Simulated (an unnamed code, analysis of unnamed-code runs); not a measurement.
# Migration in Be2C (Fm-3m): V_Be hop (3.1 Å), charge 0, part 3 of 3

Wanted: path and barrier of a jump of Be in Be2C (Fm-3m) at charge 0. The case: V_Be hop (3.1 Å), in a cell of 48 host atoms with 1 Be taken out.

unnamed code; plane-wave PAW DFT, PBE; nudged elastic band between two relaxed defect structures.

So far, barrier forward (eV): step 4 (nudged elastic band, charge 0) 2.87.

## 5. Single point at the top of the path, PBE

A single point at the top of the band gives the levels near the gap and the populations there.

This step: plane-wave PAW DFT, PBE; single point of a defect supercell on a structure of the PBE path.

Contents of q0.top.probe/input.yaml:

```yaml
crystal:
  lattice:
    - [-4.32839412, 4.32839412, 4.32839412]
    - [4.32839412, -4.32839412, 4.32839412]
    - [4.32839412, 4.32839412, -4.32839412]
  atoms:
    - { symbol: Be, position: [-0.00036411, -0.00694801, 0.24837376] }
    - { symbol: Be, position: [0.04552759, 0.29524244, 0.24840842] }
[... 4 atom lines left out ...]
    - { symbol: Be, position: [0.25370355, 0.74390242, 0.24847623] }
[... 2 atom lines left out ...]
    - { symbol: Be, position: [0.49420003, 0.50340806, 0.24847632] }
[... 6 atom lines left out ...]
    - { symbol: Be, position: [0.01560323, 0.26530428, 0.50419832] }
    - { symbol: Be, position: [0.00242072, 0.52294974, 0.24776047] }
[... 2 atom lines left out ...]
    - { symbol: Be, position: [0.27324031, 0.25213093, 0.24775997] }
[... 6 atom lines left out ...]
    - { symbol: Be, position: [0.7596132, 0.0093144, -0.00812264] }
[... 3 atom lines left out ...]
    - { symbol: C, position: [0.00572158, -0.00250309, 0.00744921] }
[... 1 atom line left out ...]
    - { symbol: C, position: [-0.01134831, 0.49619277, 0.48909915] }
[... 2 atom lines left out ...]
    - { symbol: C, position: [0.2464936, 0.23835527, 0.48910625] }
    - { symbol: C, position: [0.25206065, 0.5017632, 0.2483563] }
[... 6 atom lines left out ...]
    - { symbol: C, position: [0.74780031, 0.25542763, 0.00745611] }
[... 1 atom line left out ...]
    - { symbol: C, position: [0.74753696, 0.7506879, 0.50107692] }
basis:
  ecutwfc: 420
  xc_grid: 2
hamiltonian:
  xc: pbe
kpoints:
  mp_grid: { grid: [1, 1, 1] }
scf:
  occupations: { method: fermi_dirac, width: 0.01 }
  max_iter: 80
output:
  forces: true
  eigenvalues: true
  eigenstates: { localisation: true }
  populations: true
  write_density: true
  write_potential: true
  volumetric_format: npy
  elf: true
checkpoint:
  write: "../q0.top.probe.run"
  compress: false
  write_wavefunctions: false
  write_every: 100000
```

Started as:

```
$ dft run input.yaml --threads 4 --pin off --max-ram 7536MiB --backend cpu --events-out ev --progress --plain --runs-dir out
```

Numbers of over 12 decimals in the logs are rounded to 6 here.

The program printed:

```text
[...]
Warning: the atoms were moved onto the symmetric positions of the space group found under crystal.symmetry.tolerance 1.0e-5 (fractional; [...]
[...]
Crystal: 47 atoms, lattice volume = 324.370 Å³
Basis set: ecut = 420 eV, 6363 PW (Γ), exchange–correlation on 108×108×108 points (8 copies of the dense FFT grid, shifted against one another)
Bands: 110, of which v1, the nominal top of the filled ones, is band 63 counted from 1 (62 counted from 0)
Symmetry: 2 space group operations
[...]
k-points: 1
[...]
SCF iter   1: F=—  HF=-6894.092779 eV  |F-HF|=—  |Δ(HF+E_count)|=         —  Δρ=1.04e-2  dr2=2.45e-1  ethr=1.77e-3  ⟨swp⟩=7.0  Hψ=635  notcnv=0  defer=21
[...]
SCF iter   8: F=-6894.009173 eV  HF=-6894.009173 eV  |F-HF|=6.38e-10  |Δ(HF+E_count)|=   5.28e-9  Δρ=2.32e-6  dr2=1.66e-8  ethr=7.94e-11  ⟨swp⟩=22.0  Hψ=1041  notcnv=0
[...]
[... 3 atoms left out ...]
  atom  32  C      0.00240124    -0.00046336     0.00027508
  [... 1 atom left out ...]
  atom  34  C     -0.00125646    -0.00165675    -0.00037961
  [... 2 atoms left out ...]
  atom  37  C     -0.00165675    -0.00125646    -0.00037961
  atom  38  C     -0.00069229    -0.00069229     0.00050871
  [... 6 atoms left out ...]
  atom  45  C     -0.00046336     0.00240124     0.00027508
  [... 2 atoms left out ...]
  max |Σ_I F_I| component: 4.51e-5 eV/Å
--- Band table (eV) ---
[...]
--- Löwdin populations: 47 sites ---
  site symbol       q [e]
     0     Be      0.5544
     1     Be      0.5926
  [... 14 atoms left out ...]
    16     Be      0.5564
    17     Be      0.5732
  [... 2 atoms left out ...]
    20     Be      0.5732
  [... 6 atoms left out ...]
    27     Be      0.5563
  [... 3 atoms left out ...]
    31      C      6.2139
  [... 1 atom left out ...]
    33      C      6.2133
  [... 2 atoms left out ...]
    36      C      6.2133
    37      C      6.1632
  [... 6 atoms left out ...]
    44      C      6.2139
  [... 2 atoms left out ...]
  spilling = 0.070657 (of n_electrons = 126.000000)
[key lines of the parts left out:]
SCF converged after 8 iterations
Free energy (F): -6894.009173 eV
Fermi energy:    9.437508 eV
```

The job ended after 2 s (4 threads of Arm Neoverse V1, shared host; peak memory 0.45 GiB; 6.9 s of CPU time).

This step gave:

```yaml
free_energy: -6894.0092 eV
```

States next to the filling edge at the first k-point, on the run's own zero (eigenstates.tsv). The participation number counts the atoms that a state is spread over, of 47; bands count from 0.

| spin | band | energy (eV) | occupation | participation | largest share on | share |
| --- | --- | --- | --- | --- | --- | --- |
| both | 57 | 7.496 | 2.00 | 29.5 | C32 | 0.06 |
| both | 58 | 7.512 | 2.00 | 19.6 | C44 | 0.14 |
| both | 59 | 7.827 | 2.00 | 17.9 | C32 | 0.11 |
| both | 60 | 7.946 | 2.00 | 13.2 | C38 | 0.23 |
| both | 61 | 9.267 | 2.00 | 26.7 | C38 | 0.05 |
| both | 62 | 9.326 | 2.00 | 26.9 | C32 | 0.05 |
| both | 63 | 9.549 | 0.00 | 23.8 | C38 | 0.08 |
| both | 64 | 10.422 | 0.00 | 37.3 | Be2 | 0.09 |
| both | 65 | 10.648 | 0.00 | 45.1 | Be23 | 0.03 |
| both | 66 | 10.736 | 0.00 | 43.7 | Be18 | 0.03 |
| both | 67 | 13.231 | 0.00 | 23.1 | Be2 | 0.14 |

Under PBE at the zone centre alone, the highest filled state is spread over 27 of 47 atoms, and the lowest empty one, 0.22 eV above it, is spread over 24 of 47 atoms.

Löwdin populations of the atoms near the centre, and their excess over far atoms of the same element, which can also hold differences between inequivalent host sites (the log counts sites from 0):

```csv
atom,distance from the centre (Å),electrons,excess
Be2,0.68,0.593,0.030
C38,1.11,6.163,-0.079
Be18,1.66,0.573,0.011
Be21,1.66,0.573,0.011
C34,2.42,6.213,-0.029
C37,2.42,6.213,-0.029
C45,2.43,6.214,-0.028
C32,2.43,6.214,-0.028
```

ELF in the ab plane at fractional z = 0.250, through the centre, with atoms of Be and C within 0.45 Å of it. It is the smooth field of the valence electrons, not physical close to the nuclei.

Ten even steps from '_' (0.00) to '@' (0.86), each cell a mean:
```
__..::..______..::____..**@@##==++@@%%==__
****++--....::--==::..::**%%%%%%@@@@**----
@@@@%%**--..::====--..::==**%%@@%%**==**%%
##%%%%##--__..----::..__::--++==::::**%%@@
..**@@%%::____......____......____--%%@@++
--##@@**______....______..::..____++@@%%--
%%@@##==::--++++--..__..----::....++%%%%%%
@@##++++##@@%%##**--..::====--....==**%%@@
--::==%%@@%%%%%%##==__..----::....::==++++
__..##@@##--==%%%%--____..::..______....__
__==@@@@++..++@@%%..____....______......__
--**@@@@%%##@@@@**..::====--..__..::----::
==++%%@@@@@@@@##++++%%%%##**--....::--====
....==%%%%##++==**%%@@%%%%%%++....::======
____..++++..__--%%@@++++%%@@++____..--==::
____::==..____++@@##..--%%@@--____..::--..
::--====::__..##@@##==##@@##::__::------::
--======::..::**%%%%@@@@##++==**####**==--
::------::..::==**%%%%##==++##@@@@%%##++--
__..::::..____::--==--..--##@@%%++##%%**::
____....______....______==@@%%--..##@@**__
```
Columns run along a (7.5 Å), rows up along b (7.5 Å). Atoms in or near the plane, at fractional coordinates: Be at (0.00, 0.99), Be at (0.05, 0.30), Be at (0.25, 0.74), Be at (0.49, 0.50), Be at (0.74, 0.25), Be at (0.00, 0.52), Be at (0.27, 0.25), Be at (0.50, 0.00), Be at (0.75, 0.75), C at (0.00, 0.75), C at (0.25, 0.50), C at (0.50, 0.25), C at (0.75, 0.00).

Electrostatic potential energy in the ab plane at fractional z = 0.250, through the centre, with atoms of Be and C within 0.45 Å of it. With pseudopotentials it is smooth inside the atoms' cores, unlike the true potential.

Ten even steps from '_' (-46 eV) to '@' (11 eV), each cell a mean:
```
::++%%@@@@@@@@@@%%==::==##%%==__..**%%**::
**%%@@@@@@@@@@@@%%##**##@@@@##++##@@@@##++
%%%%@@@@@@@@%%%%@@@@@@@@@@@@@@%%%%%%%%%%%%
--++%%@@%%**++##@@@@@@@@@@@@%%**==**%%%%**
__::##%%++..::**@@@@@@@@@@@@**::..==%%##..
__==%%##--..--##@@@@@@@@@@%%++..::**%%++__
++%%@@##++++##@@@@@@@@@@@@%%**++**%%@@##==
####%%%%%%%%%%@@@@@@@@%%@@@@%%%%@@@@@@@@%%
==++##@@%%++++%%@@%%**++##@@@@@@@@@@@@%%**
__--##%%==__..**%%++::::**@@@@@@@@@@@@##--
::++%%##..__..####--..--##@@@@@@@@@@@@**--
**%%%%##==--**@@%%++==**@@@@@@@@@@@@@@%%**
######%%%%%%%%@@%%%%%%%%@@@@@@@@@@@@@@@@%%
==--==##%%##**##%%%%##**%%@@@@%%####@@@@%%
..__==####==::++%%**::..++%%##==--++%%%%**
::--**%%++....++##--____++%%++....++%%%%**
**##%%%%++--==##%%--..--%%%%++--==%%@@@@%%
%%@@@@@@%%##%%@@@@####%%@@%%####%%@@@@@@@@
%%%%@@@@@@@@@@@@@@@@%%##%%@@@@%%##%%@@@@%%
==++%%@@@@@@@@@@@@##====**%%%%==..==%%%%**
..--##@@@@@@@@@@%%++....++%%++____--%%##--
```
Columns run along a (7.5 Å; values clipped at the 3rd and 97th percentile), rows up along b (7.5 Å). Atoms in or near the plane, at fractional coordinates: Be at (0.00, 0.99), Be at (0.05, 0.30), Be at (0.25, 0.74), Be at (0.49, 0.50), Be at (0.74, 0.25), Be at (0.00, 0.52), Be at (0.27, 0.25), Be at (0.50, 0.00), Be at (0.75, 0.75), C at (0.00, 0.75), C at (0.25, 0.50), C at (0.50, 0.25), C at (0.75, 0.00).

Valence density in the ab plane at fractional z = 0.250, through the centre, with atoms of Be and C within 0.45 Å of it. It is the smooth field of the valence electrons, not physical close to the nuclei.

Ten even steps from '0' (0.1 e/Å³) to '9' (1.8 e/Å³), each cell a mean:
```
010000000000136985210
111000001100124653111
432100011000012321112
764110010000001111135
984210000000000001258
973100000000000001369
642111110000011001247
321123321000110000123
111246642100100000011
002379952100000000000
012589852100000000000
112577531111100000011
112344211122210000111
101222111345421001111
001111013589631001111
001110024899631000100
011110124787421011100
111110012453211122110
111100001222112344211
011000000110124786311
000000000000136997310
```
Columns run along a (7.5 Å), rows up along b (7.5 Å). Atoms in or near the plane, at fractional coordinates: Be at (0.00, 0.99), Be at (0.05, 0.30), Be at (0.25, 0.74), Be at (0.49, 0.50), Be at (0.74, 0.25), Be at (0.00, 0.52), Be at (0.27, 0.25), Be at (0.50, 0.00), Be at (0.75, 0.75), C at (0.00, 0.75), C at (0.25, 0.50), C at (0.50, 0.25), C at (0.75, 0.00).

The distance between the highest filled and the lowest empty level goes from 0.20 eV at the start to 0.22 eV at the top.

## 6. Band with another choice: loose force tolerance

A loose tolerance shows how early the barrier settles.

This step: plane-wave PAW DFT, PBE; nudged elastic band between two relaxed defect structures.

Contents of q0.try1/input.yaml:

```yaml
crystal:
  lattice:
    - [-4.32839412, 4.32839412, 4.32839412]
    - [4.32839412, -4.32839412, 4.32839412]
    - [4.32839412, 4.32839412, -4.32839412]
  atoms:
    - { symbol: Be, position: [0.00156694, -0.00141179, 0.25144717] }
    - { symbol: Be, position: [0.00149344, 0.25115832, -0.00123774] }
    - { symbol: Be, position: [-0.00646426, 0.49577951, 0.74131915] }
    - { symbol: Be, position: [-0.00657448, 0.74100098, 0.49595396] }
    - { symbol: Be, position: [0.24663263, -0.00404343, -0.00377335] }
    - { symbol: Be, position: [0.24610323, 0.24316945, 0.74125188] }
    - { symbol: Be, position: [0.24606022, 0.741024, 0.24332492] }
    - { symbol: Be, position: [0.49879625, -0.00645015, 0.74868206] }
    - { symbol: Be, position: [0.4913211, 0.24314113, 0.49598313] }
    - { symbol: Be, position: [0.49146064, 0.49579021, 0.2434399] }
    - { symbol: Be, position: [0.49872992, 0.74843868, -0.00621465] }
    - { symbol: Be, position: [0.74630403, -0.00405107, 0.49654646] }
    - { symbol: Be, position: [0.74888012, 0.25120422, 0.25140677] }
    - { symbol: Be, position: [0.74640087, 0.49624368, -0.0036805] }
    - { symbol: Be, position: [0.74389415, 0.74845183, 0.74863885] }
    - { symbol: Be, position: [0.00255794, 0.00272223, 0.75248741] }
    - { symbol: Be, position: [0.02442173, 0.27406988, 0.50301484] }
    - { symbol: Be, position: [0.02447856, 0.50280212, 0.27439355] }
    - { symbol: Be, position: [0.00258362, 0.75234044, 0.00300148] }
    - { symbol: Be, position: [0.25313649, -0.00124498, 0.50303031] }
    - { symbol: Be, position: [0.25311676, 0.27405028, 0.27430866] }
    - { symbol: Be, position: [0.2531491, 0.50279028, -0.00109186] }
    - { symbol: Be, position: [0.25267507, 0.73771507, 0.73794607] }
    - { symbol: Be, position: [0.50258226, 0.00275497, 0.25247571] }
    - { symbol: Be, position: [0.50263323, 0.25225802, 0.00297164] }
    - { symbol: Be, position: [0.48819589, 0.50238349, 0.73811086] }
    - { symbol: Be, position: [0.48805904, 0.73771795, 0.50257844] }
    - { symbol: Be, position: [0.75825198, 0.00793933, 0.00813881] }
    - { symbol: Be, position: [0.7530712, 0.2522297, 0.75251745] }
    - { symbol: Be, position: [0.74901844, 0.50278195, 0.50301134] }
    - { symbol: Be, position: [0.75309878, 0.75231142, 0.25247783] }
    - { symbol: C, position: [0.00076646, 0.0011961, 0.00146042] }
    - { symbol: C, position: [0.00154853, 0.25122011, 0.74878574] }
    - { symbol: C, position: [-0.01426471, 0.49908286, 0.49933101] }
    - { symbol: C, position: [0.00160526, 0.74853558, 0.25150239] }
    - { symbol: C, position: [0.24893119, -0.00415392, 0.74860082] }
    - { symbol: C, position: [0.24941322, 0.23545514, 0.4993087] }
    - { symbol: C, position: [0.24945969, 0.49909618, 0.23564029] }
    - { symbol: C, position: [0.24893786, 0.74839118, -0.00393475] }
    - { symbol: C, position: [0.49871297, -0.00413227, 0.49884055] }
    - { symbol: C, position: [0.49888857, 0.25123673, 0.25145663] }
    - { symbol: C, position: [0.49871069, 0.49859042, -0.00397599] }
    - { symbol: C, position: [0.51343291, 0.7630955, 0.76332057] }
    - { symbol: C, position: [0.75155814, 0.0011962, 0.25064554] }
    - { symbol: C, position: [0.75155744, 0.25043931, 0.00146116] }
    - { symbol: C, position: [0.74615001, 0.49861354, 0.7486064] }
    - { symbol: C, position: [0.74616896, 0.7483881, 0.49881212] }
basis:
  ecutwfc: 420
  xc_grid: 2
hamiltonian:
  xc: pbe
kpoints:
  mp_grid: { grid: [1, 1, 1] }
scf:
  occupations: { method: fermi_dirac, width: 0.01 }
  max_iter: 80
output:
  forces: true
neb:
  images: 3
  f_tol: 0.3
  climbing: true
  initial_path: linear
  max_iterations: 30
  order_check: false
  final_atoms:
    - { symbol: Be, position: [-0.00555119, -0.00834497, 0.23798045] }
    - { symbol: Be, position: [0.24707198, 0.49689665, 0.49056455] }
[... 4 atom lines left out ...]
    - { symbol: Be, position: [0.24715766, 0.74206403, 0.2454432] }
[... 9 atom lines left out ...]
    - { symbol: Be, position: [0.00155677, 0.2512734, 0.49570774] }
    - { symbol: Be, position: [0.00110632, 0.48622827, 0.23474553] }
[... 2 atom lines left out ...]
    - { symbol: Be, position: [0.23664668, 0.25087236, 0.2348976] }
[... 5 atom lines left out ...]
    - { symbol: Be, position: [0.50663145, 0.7563534, 0.50489067] }
    - { symbol: Be, position: [0.77274078, 0.02245128, -0.00022652] }
[... 3 atom lines left out ...]
    - { symbol: C, position: [-0.00219567, -0.01608059, -0.00391872] }
[... 1 atom line left out ...]
    - { symbol: C, position: [-0.00266868, 0.49688327, 0.4928266] }
[... 2 atom lines left out ...]
    - { symbol: C, position: [0.24714856, 0.24706083, 0.49279398] }
    - { symbol: C, position: [0.26192633, 0.51163898, 0.26022636] }
[... 6 atom lines left out ...]
    - { symbol: C, position: [0.73410485, 0.24755559, -0.00390434] }
[... 1 atom line left out ...]
    - { symbol: C, position: [0.74913452, 0.74964958, 0.49817272] }
```

The program printed:

```text
[...]
parallel-image band execution: 3 concurrent image workers
NEB image 0
Crystal: 47 atoms, lattice volume = 324.370 Å³
Basis set: ecut = 420 eV, 6363 PW (Γ), exchange–correlation on 108×108×108 points (8 copies of the dense FFT grid, shifted against one another)
Bands: 110, of which v1, the nominal top of the filled ones, is band 63 counted from 1 (62 counted from 0)
Symmetry: 1 space group operations
k-points: 1
[...]
SCF iter   1: F=—  HF=-6896.950190 eV  |F-HF|=—  |Δ(HF+E_count)|=         —  Δρ=1.01e-2  dr2=1.98e-1  ethr=1.77e-3  ⟨swp⟩=7.0  Hψ=625  notcnv=0  defer=24
[...]
SCF iter   7: F=-6896.883758 eV  HF=-6896.883758 eV  |F-HF|=1.76e-8  |Δ(HF+E_count)|=   4.13e-8  Δρ=3.29e-6  dr2=4.29e-8  ethr=7.94e-11  ⟨swp⟩=4.0  Hψ=301  notcnv=0
SCF 1 converged in 7 iterations: F = -6896.883758 eV  dr2 = 4.29e-8
[...]
NEB image 4
[...]
SCF 2 converged in 7 iterations: F = -6896.883719 eV  dr2 = 4.58e-8
[...]
NEB end point (image 0): max|allowed force component| = 1.046e-2 eV/Å (the criterion of neb.relax_end_points is 6.000e-2)
NEB end point (image 4): max|allowed force component| = 1.278e-2 eV/Å (the criterion of neb.relax_end_points is 6.000e-2)
NEB image 1
[...]
SCF 3 converged in 7 iterations: F = -6892.415589 eV  dr2 = 6.40e-8
NEB image 2
[...]
1    0.9121      1.516307                          1.798e-1
  *   2    1.8238      2.881000                          1.603e-1
      3    2.7360      1.651626                          1.113e-1
      4    3.6494      0.000039                                 —
  climbing-image geometry (image 2):
  cell:  # Å, volume = 324.3698 Å³
    - [-4.32839412, 4.32839412, 4.32839412]
    - [4.32839412, -4.32839412, 4.32839412]
    - [4.32839412, 4.32839412, -4.32839412]
  atoms:
    - { symbol: Be, position: [-0.000961, -0.006184, 0.249072] }
    - { symbol: Be, position: [0.045299, 0.295035, 0.242572] }
    - { symbol: Be, position: [-0.003341, 0.496431, 0.743503] }
    - { symbol: Be, position: [-0.002248, 0.754759, 0.506934] }
    - { symbol: Be, position: [0.246760, -0.010394, -0.009347] }
    - { symbol: Be, position: [0.246731, 0.246360, 0.743504] }
    - { symbol: Be, position: [0.253230, 0.742444, 0.248582] }
    - { symbol: Be, position: [0.501500, 0.001069, 0.753470] }
[...]
- { symbol: Be, position: [0.758496, 0.008192, -0.008768] }
    - { symbol: Be, position: [0.776483, 0.254866, 0.770996] }
    - { symbol: Be, position: [0.749947, 0.501995, 0.496491] }
    - { symbol: Be, position: [0.749202, 0.751983, 0.247841] }
    - { symbol: C, position: [0.005878, -0.001383, 0.007888] }
    - { symbol: C, position: [0.002446, 0.252147, 0.734977] }
    - { symbol: C, position: [-0.010994, 0.496766, 0.489427] }
    - { symbol: C, position: [-0.000282, 0.751919, 0.248264] }
    - { symbol: C, position: [0.251482, 0.001103, 0.748282] }
    - { symbol: C, position: [0.247079, 0.238712, 0.489454] }
    - { symbol: C, position: [0.252111, 0.501806, 0.248408] }
    - { symbol: C, position: [0.248011, 0.744341, -0.004450] }
[...]
- { symbol: C, position: [0.750586, 0.000291, 0.248004] }
    - { symbol: C, position: [0.748934, 0.255589, 0.007912] }
    - { symbol: C, position: [0.751405, 0.501175, 0.748278] }
    - { symbol: C, position: [0.747432, 0.750681, 0.501329] }
[key lines of the parts left out:]
SCF converged after 7 iterations
Free energy (F): -6894.002758 eV
Fermi energy:    9.435380 eV
```

It took 34 s on 4 threads; peak memory 0.85 GiB.

The run converged with other settings, drawn as a test and not checked for convergence; the results below rest on the first set.

What was changed: loose force tolerance.

Its highest image lies 2.88 eV above the start; the sound band gave 2.87 eV.

Here the change did no harm: 2.881 eV against the band's 2.875 eV.

## 7. Outcome

| Item | Value |
| --- | --- |
| barrier forward | 2.87 eV |
| barrier backward | 2.87 eV |
| end less start | 0.00 eV |
| hop length | 3.01 Å |
| band iterations, as the log counts them | 13 |

In words: The top of the band lies 2.87 eV above the start and 2.87 eV above the end, which are alike in energy and neighbours. With an assumed prefactor of 1e13 per second it gives one hop a second along this one path at about 1110 K; whether such hops link up through the crystal wasn't checked. The order of the top as a saddle was not checked for all atoms, so a bent path could be lower. What this leaves open: sampling at the zone centre alone can move energies of charged and open-shell states by tenths of an eV or more in cells of this size; periodic copies of the defect are only 7.5 Å apart.

[Logs are printed without paths, hosts, clocks, repeated set-up lines and the standing remarks that a program may print on its own settings, such as how far it seeks lower states.]

[Hosts, paths, dates, database ids (printed as entryN), source tags and the programs' standing remarks are cut or masked in the printed files.]
